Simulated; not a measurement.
# Monolayer T-TaS2, strain -2 %: surface electronic structure, part 3 of 3

How far below the vacuum do the levels of monolayer T-TaS2, strain -2 % lie, and where along the normal do they sit? The plain 1×1 cell leaves out the charge-density wave that the real sheet forms. Spin–orbit coupling is left out of the bands unless a step names it.

DFT, PBEsol, plane-wave PAW, scalar-relativistic; PAW set soft_1.

So far, work function, upper face (eV): step 2 (relaxation) 4.94.

### 3. Bands by layer (continued)

Shapes are the site's partial DOS without matrix elements, which overweights lines from ligand s bands. Table of intensity by emission energy less the core level's binding energy, zero at the Fermi level; read off at these points; values in % of the unpolarised maximum:

| emission energy less the core level's binding energy (eV) | S K-beta | S K-beta, E along x | S K-beta, E along y | S K-beta, E along z | S L2,3 | Ta L-beta5 |
| --- | --- | --- | --- | --- | --- | --- |
| -16.0 | 0.747 | 0.713 | 0.713 | 0.815 | 7.19 | 14.0 |
| -15.0 | 1.17 | 1.09 | 1.09 | 1.33 | 19.8 | 18.1 |
| -14.0 | 1.91 | 1.81 | 1.81 | 2.13 | 56.6 | 22.6 |
| -13.0 | 2.35 | 2.21 | 2.21 | 2.65 | 99.0 | 25.5 |
| -12.0 | 1.92 | 1.83 | 1.83 | 2.11 | 39.4 | 26.4 |
| -11.0 | 1.94 | 1.94 | 1.94 | 1.94 | 11.0 | 26.9 |
| -10.0 | 2.55 | 2.61 | 2.61 | 2.43 | 4.92 | 29.5 |
| -9.0 | 3.94 | 4.12 | 4.12 | 3.58 | 2.89 | 35.5 |
| -8.0 | 7.70 | 8.35 | 8.35 | 6.40 | 2.10 | 46.1 |
| -7.0 | 21.4 | 23.9 | 23.9 | 16.4 | 2.84 | 61.5 |
| -6.0 | 51.0 | 53.7 | 53.7 | 45.6 | 6.84 | 79.3 |
| -5.0 | 82.2 | 82.2 | 82.2 | 82.0 | 7.39 | 94.1 |
| -4.0 | 98.7 | 94.0 | 94.0 | 108 | 9.95 | 100.0 |
| -3.8 | 99.9 | 97.1 | 97.1 | 106 | 9.64 | 99.8 |
| -3.7 | 99.9 | 97.7 | 97.7 | 104 | 9.28 | 99.5 |
| -3.0 | 96.1 | 89.7 | 89.7 | 109 | 6.53 | 94.9 |
| -2.8 | 95.5 | 87.1 | 87.1 | 112 | 6.21 | 92.9 |
| -2.0 | 73.1 | 69.6 | 69.6 | 80.1 | 2.99 | 83.8 |
| -1.0 | 31.6 | 32.3 | 32.3 | 30.0 | 1.63 | 71.4 |
| 0.0 | 15.2 | 13.9 | 13.9 | 16.5 | 0.924 | 57.4 |
| 1.0 | 4.85 | 4.56 | 4.56 | 5.14 | 0.328 | 42.6 |

Shapes are the site's partial DOS without matrix elements, which overweights lines from ligand s bands. Emission peaks, by row:

| line | energy (eV) | height (%) |
| --- | --- | --- |
| S K-beta | -3.75 | 100 |
| S K-beta, E along x | -3.65 | 97.88 |
| S K-beta, E along y | -3.65 | 97.88 |
| S K-beta, E along z | -4.1 | 108.4 |
| S K-beta, E along z | -2.75 | 112.7 |
| S L2,3 | -13.1 | 100 |
| S L2,3 | -4 | 9.974 |
| Ta L-beta5 | -4 | 100 |

Broadened DOS, unweighted empty DOS against E, zero at the Fermi level; read off at these points:

| E (eV) | broadened DOS, unweighted empty DOS (states/eV/cell) |
| --- | --- |
| -0.93 | 1.9e-5 |
| -0.62 | 0.00365 |
| -0.42 | 0.0467 |
| -0.12 | 0.528 |
| -0.03 | 0.829 |
| 0.17 | 1.24 |
| 0.38 | 1.12 |
| 0.68 | 1.21 |
| 0.97 | 1.64 |
| 1.18 | 1.54 |
| 1.48 | 1.34 |
| 1.77 | 1.60 |
| 1.98 | 1.42 |
| 2.27 | 1.20 |
| 2.58 | 1.58 |
| 2.77 | 1.56 |
| 3.08 | 1.72 |
| 3.38 | 2.10 |
| 3.58 | 2.36 |
| 3.77 | 2.48 |
| 3.88 | 2.45 |
| 4.17 | 2.01 |
| 4.38 | 1.81 |
| 4.67 | 1.81 |

The spectra weight each projected shell by its atomic cross section (Dirac–Hartree–Slater) and angular factor, for unpolarised light with the analyser at 45° from the beam. Broadening, on top of any smearing of the DOS itself: a Gaussian of 0.1 eV and a Lorentzian of 0.1 eV plus 0.08 times the binding energy (full widths), Fermi edge at 300 K. Each atom is damped by exp[−depth/(λ cos θ)], θ = 45° from the normal, λ from the universal curve. The files freeze Ta 4f, so the spectra stop above those lines. Curves are cut 10 eV under the photon energy, above any shell that the free atom's threshold puts out of reach, or at the lower edge of the window: 11.2 eV at 21.2 eV, 16.7 eV at 60 eV, 16.7 eV at 1486.7 eV and 16.7 eV at 8047.8 eV. A star in tables and legends marks shells that hold the states left over by the projection (1.1 % of the filled ones), a stand-in for orbitals that the files don't project on. Dipole terms alone, which is rough above 3 keV; no background, satellites or final-state effects.

How the area divides among the shells (%):

| shell | 21.2 eV | 60 eV | 1486.7 eV | 8047.8 eV |
| --- | --- | --- | --- | --- |
| S 3s | 0.0 | 15.8 | 29.6 | 36.8 |
| S 3p | 29.8 | 43.6 | 22.2 | 6.6 |
| Ta 6s | 0.0 | 0.2 | 1.3 | 5.1 |
| Ta 5d | 70.0 | 40.4 | 46.7 | 50.7 |

Cross sections used, in Mb an electron:

| shell | 21.2 eV | 60 eV | 1486.7 eV | 8047.8 eV |
| --- | --- | --- | --- | --- |
| S 3s | - | 0.19 | 9.8e-4 | 1.5e-5 |
| S 3p | 1.1 | 0.18 | 2.5e-4 | 8.4e-7 |
| Ta 6s | 0.025 | 0.013 | 2.3e-4 | 1.1e-5 |
| Ta 5d | 5.2 | 0.43 | 0.0012 | 1.6e-5 |

Regions along c: top from 10.1 to 14.5 Å, middle from 8.4 to 9.6 Å.

States with weight above 0.08 nearest the zero at K of the zone, within the window kept, -7.0 to 4.5 eV (levels that the program groups as degenerate share a row):

| E (eV) | weight, total | weight, top | weight, middle | spin |
| --- | --- | --- | --- | --- |
| -5.42 | 2.00 | 0.53 | 0.36 | down |
| -5.42 | 2.00 | 0.53 | 0.36 | up |
| -3.66 | 2.00 | 0.54 | 0.57 | down |
| -3.66 | 2.00 | 0.54 | 0.57 | up |
| -3.54 | 1.00 | 0.39 | 0.04 | down |
| -3.54 | 1.00 | 0.39 | 0.04 | up |
| 1.66 | 2.00 | 0.34 | 0.99 | down |
| 1.66 | 2.00 | 0.34 | 0.99 | up |
| 1.69 | 1.00 | 0.05 | 0.61 | down |
| 1.69 | 1.00 | 0.05 | 0.61 | up |

States with weight above 0.08 nearest the zero at Γ of the zone, within the window kept, -7.0 to 4.5 eV (levels that the program groups as degenerate share a row):

| E (eV) | weight, total | weight, top | weight, middle | spin |
| --- | --- | --- | --- | --- |
| -3.72 | 2.00 | 0.33 | 0.79 | down |
| -3.72 | 2.00 | 0.33 | 0.79 | up |
| -2.78 | 1.00 | 0.30 | 0.11 | down |
| -2.78 | 1.00 | 0.30 | 0.11 | up |
| -0.51 | 2.00 | 0.75 | 0.07 | down |
| -0.51 | 2.00 | 0.75 | 0.07 | up |
| 0.21 | 2.00 | 0.14 | 1.10 | down |
| 0.21 | 2.00 | 0.14 | 1.10 | up |
| 0.23 | 1.00 | 0.22 | 0.26 | down |
| 0.23 | 1.00 | 0.22 | 0.26 | up |

States with weight above 0.08 nearest the zero at M of the zone, within the window kept, -7.0 to 4.5 eV (levels that the program groups as degenerate share a row):

| E (eV) | weight, total | weight, top | weight, middle | spin |
| --- | --- | --- | --- | --- |
| -2.83 | 1.00 | 0.30 | 0.20 | down |
| -2.83 | 1.00 | 0.30 | 0.20 | up |
| -1.79 | 1.00 | 0.35 | 0.07 | down |
| -1.79 | 1.00 | 0.35 | 0.07 | up |
| -1.27 | 1.00 | 0.20 | 0.33 | down |
| -1.27 | 1.00 | 0.20 | 0.33 | up |
| 2.87 | 1.00 | 0.01 | 0.84 | down |
| 2.87 | 1.00 | 0.01 | 0.84 | up |
| 3.46 | 1.00 | 0.07 | 0.61 | down |
| 3.46 | 1.00 | 0.07 | 0.61 | up |

The largest force component on a free atom is 0.046 eV/Å, a little over the usual target of 0.03 eV/Å. The work function differs by 0.11 eV from that of the relaxation's coarser mesh, a measure of the mesh error. The starting moments died away, so the state found is non-magnetic. At the Fermi level the DOS is 1.56 states/eV a cell, and on the broadened curves Ta 5d holds 65 % of the total there.

### 4. Outcome

```
work function : 5.05 eV
```

What this shows: The Fermi level of monolayer T-TaS2, strain -2 % lies 5.05 eV below the vacuum. At 21.2 eV the valence spectrum has its highest listed peaks within 10.8 eV at 0.1 eV (Ta 5d), 0.6 eV (Ta 5d), 2.5 eV (Ta 5d), 3.8 eV (Ta 5d) and 5.2 eV (Ta 5d). At 1486.7 eV the valence spectrum has its highest listed peaks within 13 eV at 0.1 eV (Ta 5d), 0.6 eV (Ta 5d), 2.5 eV (mixed, S 3p leading), 3.8 eV (Ta 5d) and 5.2 eV (Ta 5d). The shell named is the one with most of the intensity, cross sections included, not always the one with most states there. This material forms a charge-density wave below an ordering temperature, which the 1×1 cell can't hold. The strain counts from the parent's lattice, not from this functional's own. Small or evenly spaced maxima in the DOS and spectra can be ripples of the k-mesh. Spin–orbit coupling is left out, which matters for the heavy atoms here.

Measured cost of the runs behind these results (TaS2, 3 atoms, cutoff 420 eV), all on 4 threads of Arm Neoverse V2, shared host:

| run | level | k-mesh | wall time |
| --- | --- | --- | --- |
| relaxation of atoms | PBEsol+D3(BJ), spin-polarised | 6×6×1 | 4.7 s |
| SCF, states at listed k-points and DOS | PBEsol, spin-polarised | 12×12×1 | 7 s |

[Logs are printed without paths, hosts, clocks, repeated set-up lines and the standing remarks that a program may print on its own settings, such as how far it seeks lower states.]

[Hosts, paths, dates, database ids (printed as entryN), source tags and the programs' standing remarks are cut or masked in the printed files.]

[Maps of the electrostatic potential energy from the program leave out the sawtooth potential of an applied field or a dipole correction, so their vacuum need not be flat; work functions include it.]
